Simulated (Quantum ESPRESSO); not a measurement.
## GdSi3Ir with and without spin polarisation

Wanted: the size of the moments of GdSi3Ir in the parallel state.

Program: Quantum ESPRESSO 7.5. Level of theory: PBE; plane waves with SSSP 1.3 efficiency PBE potentials, no spin-orbit coupling. Results are calculated unless marked as measured.

## (1) Starting point

Symmetry: I4mm, No. 107, tetragonal system. The conventional cell has a = 4.212 Å, b = 4.212 Å, c = 9.827 Å, α = 90.00°, β = 90.00°, γ = 90.00°. Nearest to Gd lie 12 Si at 3.09 to 3.35 Å and 5 Ir at 3.34 to 3.40 Å. Nearest to Si lie 1 Ir at 2.35 Å and 4 Si at 2.57 Å and 4 Gd at 3.09 Å. Si has 2 Ir at 2.37 Å and 6 Si at 2.57 to 2.98 Å and 4 Gd at 3.12 to 3.35 Å nearest. Nearest to Ir lie 5 Si at 2.35 to 2.37 Å and 5 Gd at 3.34 to 3.40 Å. Farther neighbours are not listed.

The cell comes from Materials Project 2023-11-01, a database of computed structures, and need not be the stable phase.

## (2) Run 1, typed as ferro +

The signs are those of the starting moments on the seeded atoms, the atoms that are given a moment.

pw.in reads:

```
&CONTROL
  calculation = 'scf'
  prefix = 'pwscf'
  outdir = './tmp'
  pseudo_dir = './pseudo'
  disk_io = 'nowf'
/
&SYSTEM
  ibrav = 0
  celldm(1) = 8
  nat = 5
  ntyp = 3
  ecutwfc = 50
  ecutrho = 400
  nbnd = 35
  occupations = 'smearing'
  smearing = 'fd'
  degauss = 0.00734986
  nspin = 2
  starting_magnetization(1) = 0.3889
  starting_magnetization(2) = 0
  starting_magnetization(3) = 0
/
&ELECTRONS
  conv_thr = 1d-08
  electron_maxstep = 150
  mixing_beta = 0.3
/
ATOMIC_SPECIES
Gd    157.2500 Gd.paw.z_18.atompaw.wentzcovitch.v1.2.upf
Si     28.0850 Si.pbe-n-rrkjus_psl.1.0.0.UPF
Ir    192.2170 Ir_pbe_v1.2.uspp.F.UPF
CELL_PARAMETERS alat
  -0.4974366234533    0.4974366234533    1.1606459279528
   0.4974366234533   -0.4974366234533    1.1606459279528
   0.4974366234533    0.4974366234533   -1.1606459279528
ATOMIC_POSITIONS crystal
Gd      0.0006600000    0.0006600000    0.0000000000
Si      0.5848230000    0.5848230000    0.0000000000
Si      0.2349450000    0.7349450000    0.5000000000
Si      0.7349450000    0.2349450000    0.5000000000
Ir      0.3461520000    0.3461520000    0.0000000000
K_POINTS automatic
10 10 10 0 0 0
```

On the command line:

```console
> OMP_NUM_THREADS=1 mpirun -n 4 pw.x -nk 4 -in pw.in > pw.out
```

The log of the run:

```text
Program PWSCF v.7.5 starts

     file Gd.paw.z_18.atompaw.wentzcovitch.v1.2.upf: wavefunction(s)  6S 0P 5D 0D 4F 0F renormalized
     Message from routine setup:
     using ibrav=0 with symmetry is DISCOURAGED, use correct ibrav instead

     K-points division:     npool     =       4
     Subspace diagonalization in iterative solution of the eigenvalue problem:

     G-vector sticks info
     --------------------
     sticks:   dense  smooth     PW     G-vecs:    dense   smooth      PW
     Sum        3325    1665    567                79527    28105    5553

     Using Slab Decomposition

     bravais-lattice index     =            0
     lattice parameter (alat)  =       8.0000  a.u.
     unit-cell volume          =     588.1732 (a.u.)^3
     number of atoms/cell      =            5
     number of atomic types    =            3
     number of electrons       =        45.00
     number of Kohn-Sham states=           35
     kinetic-energy cutoff     =      50.0000  Ry
     charge density cutoff     =     400.0000  Ry
     scf convergence threshold =      1.0E-08
     mixing beta               =       0.3000
     number of iterations used =            8  plain     mixing
     Exchange-correlation= SLA  PW   PBE  PBE
                           (   1   4   3   4   0   0   0)

     celldm(1)=   8.000000  celldm(2)=   0.000000  celldm(3)=   0.000000
     celldm(4)=   0.000000  celldm(5)=   0.000000  celldm(6)=   0.000000

     crystal axes: (cart. coord. in units of alat)
               a(1) = (  -0.497437   0.497437   1.160646 )
               a(2) = (   0.497437  -0.497437   1.160646 )
               a(3) = (   0.497437   0.497437  -1.160646 )

     reciprocal axes: (cart. coord. in units 2 pi/alat)
               b(1) = ( -0.000000  1.005153  0.430795 )
               b(2) = (  1.005153 -0.000000  0.430795 )
               b(3) = (  1.005153  1.005153  0.000000 )

     PseudoPot. # 1 for Gd read from file:
     Gd.paw.z_18.atompaw.wentzcovitch.v1.2.upf
     Pseudo is Projector augmented-wave + core cor, Zval = 18.0
     Generated using ATOMPAW code
     Shape of augmentation charge: BESSEL
     Using radial grid of 1110 points,  8 beta functions with:
                l(1) =   0
                l(2) =   0
                l(3) =   1
                l(4) =   1
                l(5) =   2
                l(6) =   2
                l(7) =   3
                l(8) =   3
     Q(r) pseudized with 0 coefficients

     PseudoPot. # 2 for Si read from file:
     Si.pbe-n-rrkjus_psl.1.0.0.UPF
     Pseudo is Ultrasoft + core correction, Zval =  4.0
     Generated using "atomic" code by A. Dal Corso  v.5.1
     Using radial grid of 1141 points,  6 beta functions with:
                l(1) =   0
                l(2) =   0
                l(3) =   1
                l(4) =   1
                l(5) =   2
                l(6) =   2
     Q(r) pseudized with 0 coefficients

     PseudoPot. # 3 for Ir read from file:
     Ir_pbe_v1.2.uspp.F.UPF
     Pseudo is Ultrasoft + core correction, Zval = 15.0
     Generated by new atomic code, or converted to UPF format
     Using radial grid of  983 points,  7 beta functions with:
                l(1) =   0
                l(2) =   0
                l(3) =   1
                l(4) =   1
                l(5) =   1
                l(6) =   2
                l(7) =   2
     Q(r) pseudized with  8 coefficients,  rinner =    1.400   1.400   1.400
                                                       1.400   1.400

     atomic species   valence    mass     pseudopotential
     Gd               18.00   157.25000     Gd( 1.00)
     Si                4.00    28.08500     Si( 1.00)
     Ir               15.00   192.21700     Ir( 1.00)

     Starting magnetic structure
     atomic species   magnetization
     Gd              0.389
     Si              0.000
     Ir              0.000

      8 Sym. Ops. (no inversion) found

   Cartesian axes

     site n.     atom                  positions (alat units)
         1        Gd     tau(   1) = (   0.0000000  -0.0000000   0.0015321  )
         2        Si     tau(   2) = (   0.0000000  -0.0000000   1.3575449  )
         3        Si     tau(   3) = (   0.4974366   0.0000000   0.5453759  )
         4        Si     tau(   4) = (   0.0000000   0.4974366   0.5453759  )
         5        Ir     tau(   5) = (   0.0000000   0.0000000   0.8035198  )

     number of k points=   102  Fermi-Dirac smearing, width (Ry)=  0.0073

     Number of k-points >= 100: set verbosity='high' to print them.

     Dense  grid:    79527 G-vectors     FFT dimensions: (  72,  72,  72)

     Smooth grid:    28105 G-vectors     FFT dimensions: (  50,  50,  50)

     Generating pointlists ...
     new r_m :   0.3012 (alat units)  2.4093 (a.u.) for type    1
     new r_m :   0.2285 (alat units)  1.8283 (a.u.) for type    2
     new r_m :   0.2285 (alat units)  1.8283 (a.u.) for type    3

     Initial potential from superposition of free atoms

     starting charge      44.4931, renormalised to      45.0000

     negative rho (up, down):  1.831E-01 1.833E-01
     Starting wfcs are   56 randomized atomic wfcs
     Checking if some PAW data can be deallocated...

     Self-consistent Calculation

     iteration #  1     ecut=    50.00 Ry     beta= 0.30
     Davidson diagonalization with overlap
     ethr =  1.00E-02,  avg # of iterations =  3.7

     negative rho (up, down):  1.669E-01 1.676E-01

     total energy              =    -899.83309133 Ry
     estimated scf accuracy    <       1.63342424 Ry

     total magnetization       =     7.00 Bohr mag/cell
     absolute magnetization    =     7.30 Bohr mag/cell

     iteration #  2     ecut=    50.00 Ry     beta= 0.30
     Davidson diagonalization with overlap
     ethr =  3.63E-03,  avg # of iterations =  2.0

     negative rho (up, down):  1.672E-01 1.679E-01

     total energy              =    -900.20075481 Ry
     estimated scf accuracy    <       0.64837799 Ry

     total magnetization       =     7.02 Bohr mag/cell
     absolute magnetization    =     7.29 Bohr mag/cell

     iteration #  3     ecut=    50.00 Ry     beta= 0.30
     Davidson diagonalization with overlap
     ethr =  1.44E-03,  avg # of iterations =  1.2

     negative rho (up, down):  1.652E-01 1.661E-01

     total energy              =    -900.21929700 Ry
     estimated scf accuracy    <       0.22800954 Ry

     total magnetization       =     6.43 Bohr mag/cell
     absolute magnetization    =     6.68 Bohr mag/cell

     [... further iterations left out ...]

     iteration # 13     ecut=    50.00 Ry     beta= 0.30
     Davidson diagonalization with overlap
     ethr =  3.16E-10,  avg # of iterations =  6.8

     negative rho (up, down):  1.584E-01 1.586E-01

     total energy              =    -900.33692082 Ry
     estimated scf accuracy    <       0.00000073 Ry

     total magnetization       =     6.88 Bohr mag/cell
     absolute magnetization    =     7.09 Bohr mag/cell

     iteration # 14     ecut=    50.00 Ry     beta= 0.30
     Davidson diagonalization with overlap
     ethr =  3.16E-10,  avg # of iterations =  2.0

     negative rho (up, down):  1.584E-01 1.586E-01

     total energy              =    -900.33692080 Ry
     estimated scf accuracy    <       0.00000014 Ry

     total magnetization       =     6.88 Bohr mag/cell
     absolute magnetization    =     7.09 Bohr mag/cell

     iteration # 15     ecut=    50.00 Ry     beta= 0.30
     Davidson diagonalization with overlap
     ethr =  3.15E-10,  avg # of iterations =  2.4

     negative rho (up, down):  1.584E-01 1.586E-01

     total energy              =    -900.33692083 Ry
     estimated scf accuracy    <       0.00000039 Ry

     total magnetization       =     6.88 Bohr mag/cell
     absolute magnetization    =     7.09 Bohr mag/cell

     iteration # 16     ecut=    50.00 Ry     beta= 0.30
     Davidson diagonalization with overlap
     ethr =  3.15E-10,  avg # of iterations =  2.0

     negative rho (up, down):  1.584E-01 1.586E-01

     Magnetic moment per site  (integrated on atomic sphere of radius R)
     atom   1 (R=0.301)  charge= 15.7230  magn=  6.9013
     atom   2 (R=0.229)  charge=  1.8092  magn= -0.0124
     atom   3 (R=0.229)  charge=  1.7819  magn= -0.0139
     atom   4 (R=0.229)  charge=  1.7819  magn= -0.0139
     atom   5 (R=0.229)  charge= 11.5355  magn= -0.0132

     End of self-consistent calculation

     Number of k-points >= 100: set verbosity='high' to print the bands.

     the Fermi energy is    13.9189 ev

!    total energy              =    -900.33692089 Ry
     estimated scf accuracy    <          1.7E-09 Ry
     smearing contrib. (-TS)   =      -0.00412823 Ry
     internal energy E=F+TS    =    -900.33279266 Ry

     The total energy is F=E-TS. E is the sum of the following terms:
     one-electron contribution =    -153.00718919 Ry
     hartree contribution      =     106.28530672 Ry
     xc contribution           =     -92.79006423 Ry
     ewald contribution        =    -295.29113308 Ry
     one-center paw contrib.   =    -465.52971288 Ry

     total magnetization       =     6.88 Bohr mag/cell
     absolute magnetization    =     7.09 Bohr mag/cell

     convergence has been achieved in  16 iterations

=------------------------------------------------------------------------------=
   JOB DONE.
=------------------------------------------------------------------------------=
```

Elapsed: 4.9 min, on 4 MPI ranks of Arm Neoverse V2, shared host; peak memory 1.6 GiB; 19 min of CPU time.

Spin moment in the atom's sphere by atom:

```csv
atom,spin moment in the atom's sphere (μB)
Gd1,6.90
Si2,-0.01
Si3,-0.01
Si4,-0.01
Ir5,-0.01
```

Numbers from this step:

```
smearing term TS       : 0.05617 eV
magnetization          : 6.878 μB
absolute magnetization : 7.091 μB
final state            : ferromagnetic
```

## (3) Start 2: no spin polarisation

pw.in, as its differences from that of step 2:

```diff
@@ -14,3 +14,3 @@
   ecutrho = 400
-  nbnd = 35
+  nbnd = 32
   occupations = 'smearing'
@@ -18,6 +18,2 @@
   degauss = 0.00734986
-  nspin = 2
-  starting_magnetization(1) = 0.3889
-  starting_magnetization(2) = 0
-  starting_magnetization(3) = 0
 /
```

The log of the run:

```text
[banner, memory and clock lines left out]
Program PWSCF v.7.5 starts

     file Gd.paw.z_18.atompaw.wentzcovitch.v1.2.upf: wavefunction(s)  6S 0P 5D 0D 4F 0F renormalized
     Message from routine setup:
     using ibrav=0 with symmetry is DISCOURAGED, use correct ibrav instead

     bravais-lattice index     =            0
     lattice parameter (alat)  =       8.0000  a.u.
     unit-cell volume          =     588.1732 (a.u.)^3
     number of atoms/cell      =            5
     number of atomic types    =            3
     number of electrons       =        45.00
     number of Kohn-Sham states=           32
     kinetic-energy cutoff     =      50.0000  Ry
     charge density cutoff     =     400.0000  Ry
     scf convergence threshold =      1.0E-08
     mixing beta               =       0.3000
     number of iterations used =            8  plain     mixing
     Exchange-correlation= SLA  PW   PBE  PBE
                           (   1   4   3   4   0   0   0)

     celldm(1)=   8.000000  celldm(2)=   0.000000  celldm(3)=   0.000000
     celldm(4)=   0.000000  celldm(5)=   0.000000  celldm(6)=   0.000000

     crystal axes: (cart. coord. in units of alat)
               a(1) = (  -0.497437   0.497437   1.160646 )
               a(2) = (   0.497437  -0.497437   1.160646 )
               a(3) = (   0.497437   0.497437  -1.160646 )

     reciprocal axes: (cart. coord. in units 2 pi/alat)
               b(1) = ( -0.000000  1.005153  0.430795 )
               b(2) = (  1.005153 -0.000000  0.430795 )
               b(3) = (  1.005153  1.005153  0.000000 )

     PseudoPot. # 1 for Gd read from file:
     Gd.paw.z_18.atompaw.wentzcovitch.v1.2.upf
     Pseudo is Projector augmented-wave + core cor, Zval = 18.0

     PseudoPot. # 2 for Si read from file:
     Si.pbe-n-rrkjus_psl.1.0.0.UPF
     Pseudo is Ultrasoft + core correction, Zval =  4.0

     PseudoPot. # 3 for Ir read from file:
     Ir_pbe_v1.2.uspp.F.UPF
     Pseudo is Ultrasoft + core correction, Zval = 15.0

     atomic species   valence    mass     pseudopotential
     Gd               18.00   157.25000     Gd( 1.00)
     Si                4.00    28.08500     Si( 1.00)
     Ir               15.00   192.21700     Ir( 1.00)

      8 Sym. Ops. (no inversion) found

   Cartesian axes

     site n.     atom                  positions (alat units)
         1        Gd     tau(   1) = (   0.0000000  -0.0000000   0.0015321  )
         2        Si     tau(   2) = (   0.0000000  -0.0000000   1.3575449  )
         3        Si     tau(   3) = (   0.4974366   0.0000000   0.5453759  )
         4        Si     tau(   4) = (   0.0000000   0.4974366   0.5453759  )
         5        Ir     tau(   5) = (   0.0000000   0.0000000   0.8035198  )

     number of k points=   102  Fermi-Dirac smearing, width (Ry)=  0.0073

     Number of k-points >= 100: set verbosity='high' to print them.

     Dense  grid:    79527 G-vectors     FFT dimensions: (  72,  72,  72)

     Smooth grid:    28105 G-vectors     FFT dimensions: (  50,  50,  50)

     Initial potential from superposition of free atoms

     starting charge      44.4931, renormalised to      45.0000

     negative rho (up, down):  3.664E-01 0.000E+00
     Starting wfcs are   56 randomized atomic wfcs
     Checking if some PAW data can be deallocated...

     Self-consistent Calculation

     iteration #  1     ecut=    50.00 Ry     beta= 0.30
     Davidson diagonalization with overlap
     ethr =  1.00E-02,  avg # of iterations =  2.6

     negative rho (up, down):  3.299E-01 0.000E+00

     total energy              =    -898.12442054 Ry
     estimated scf accuracy    <       3.56222185 Ry

     iteration #  2     ecut=    50.00 Ry     beta= 0.30
     Davidson diagonalization with overlap
     ethr =  7.92E-03,  avg # of iterations =  5.0

     negative rho (up, down):  3.331E-01 0.000E+00

     total energy              =    -898.40502972 Ry
     estimated scf accuracy    <      44.03415325 Ry

     [... further iterations left out ...]

     iteration # 18     ecut=    50.00 Ry     beta= 0.30
     Davidson diagonalization with overlap
     ethr =  1.30E-10,  avg # of iterations =  3.7

     negative rho (up, down):  3.172E-01 0.000E+00

     total energy              =    -899.82272614 Ry
     estimated scf accuracy    <       0.00000003 Ry

     iteration # 19     ecut=    50.00 Ry     beta= 0.30
     Davidson diagonalization with overlap
     ethr =  7.24E-11,  avg # of iterations =  1.8

     negative rho (up, down):  3.172E-01 0.000E+00

     End of self-consistent calculation

     Number of k-points >= 100: set verbosity='high' to print the bands.

     the Fermi energy is    13.5660 ev

!    total energy              =    -899.82272615 Ry
     estimated scf accuracy    <          1.0E-09 Ry
     smearing contrib. (-TS)   =      -0.06082627 Ry
     internal energy E=F+TS    =    -899.76189988 Ry

     The total energy is F=E-TS. E is the sum of the following terms:
     one-electron contribution =    -154.19446310 Ry
     hartree contribution      =     107.63805791 Ry
     xc contribution           =     -91.78963132 Ry
     ewald contribution        =    -295.29113308 Ry
     one-center paw contrib.   =    -466.12473029 Ry

     convergence has been achieved in  19 iterations
```

The job ended after 2.7 min (4 MPI ranks; peak memory 1.2 GiB).

Numbers from this step:

* smearing term TS: 0.8276 eV
* final state: non-magnetic (no spin polarisation)

## (4) Ranking

An order is kept where moments of 0.15 μB or more survive with the typed signs; meshes match where a doubled cell samples the same k points as the first cell.

Orders:

```csv
start,final state,typed order kept,energy over the lowest (meV a seeded atom),largest site moment (μB),net moment (μB a cell of the first run),mesh matched,CPU time (s)
ferro +,ferromagnetic,yes,0,6.901,6.878,yes,1169
no spin polarisation,non-magnetic,-,6996,0,0,yes,650
```

## (5) What came out

```yaml
state_found: ferromagnetic (from ferro +)
largest_site_moment: 6.90 μB
state_without_moments: 6996 meV a seeded atom higher
```

**Reading.** No opposed start was run, so this says nothing of the order that the crystal takes. The 4f shell is half filled, so the spin-only picture is fair. Without a U the 4f states are treated as itinerant, which they seldom are. Energies are free energies at an electronic temperature of 1160 K, which lowers moments and differences where the moments are itinerant.

[Logs and program files are shortened in this print: banners, set-up blocks, solver, clock and traceback lines can be left out without a mark of their own.]

[Logs are printed without paths, hosts, clocks, repeated set-up lines and the standing remarks that a program may print on its own settings, such as how far it seeks lower states.]

[Hosts, paths, dates, database ids (printed as entryN), source tags and the programs' standing remarks are cut or masked in the printed files.]

[Where a cell is said to come from a database of computed structures, the database is the Materials Project.]
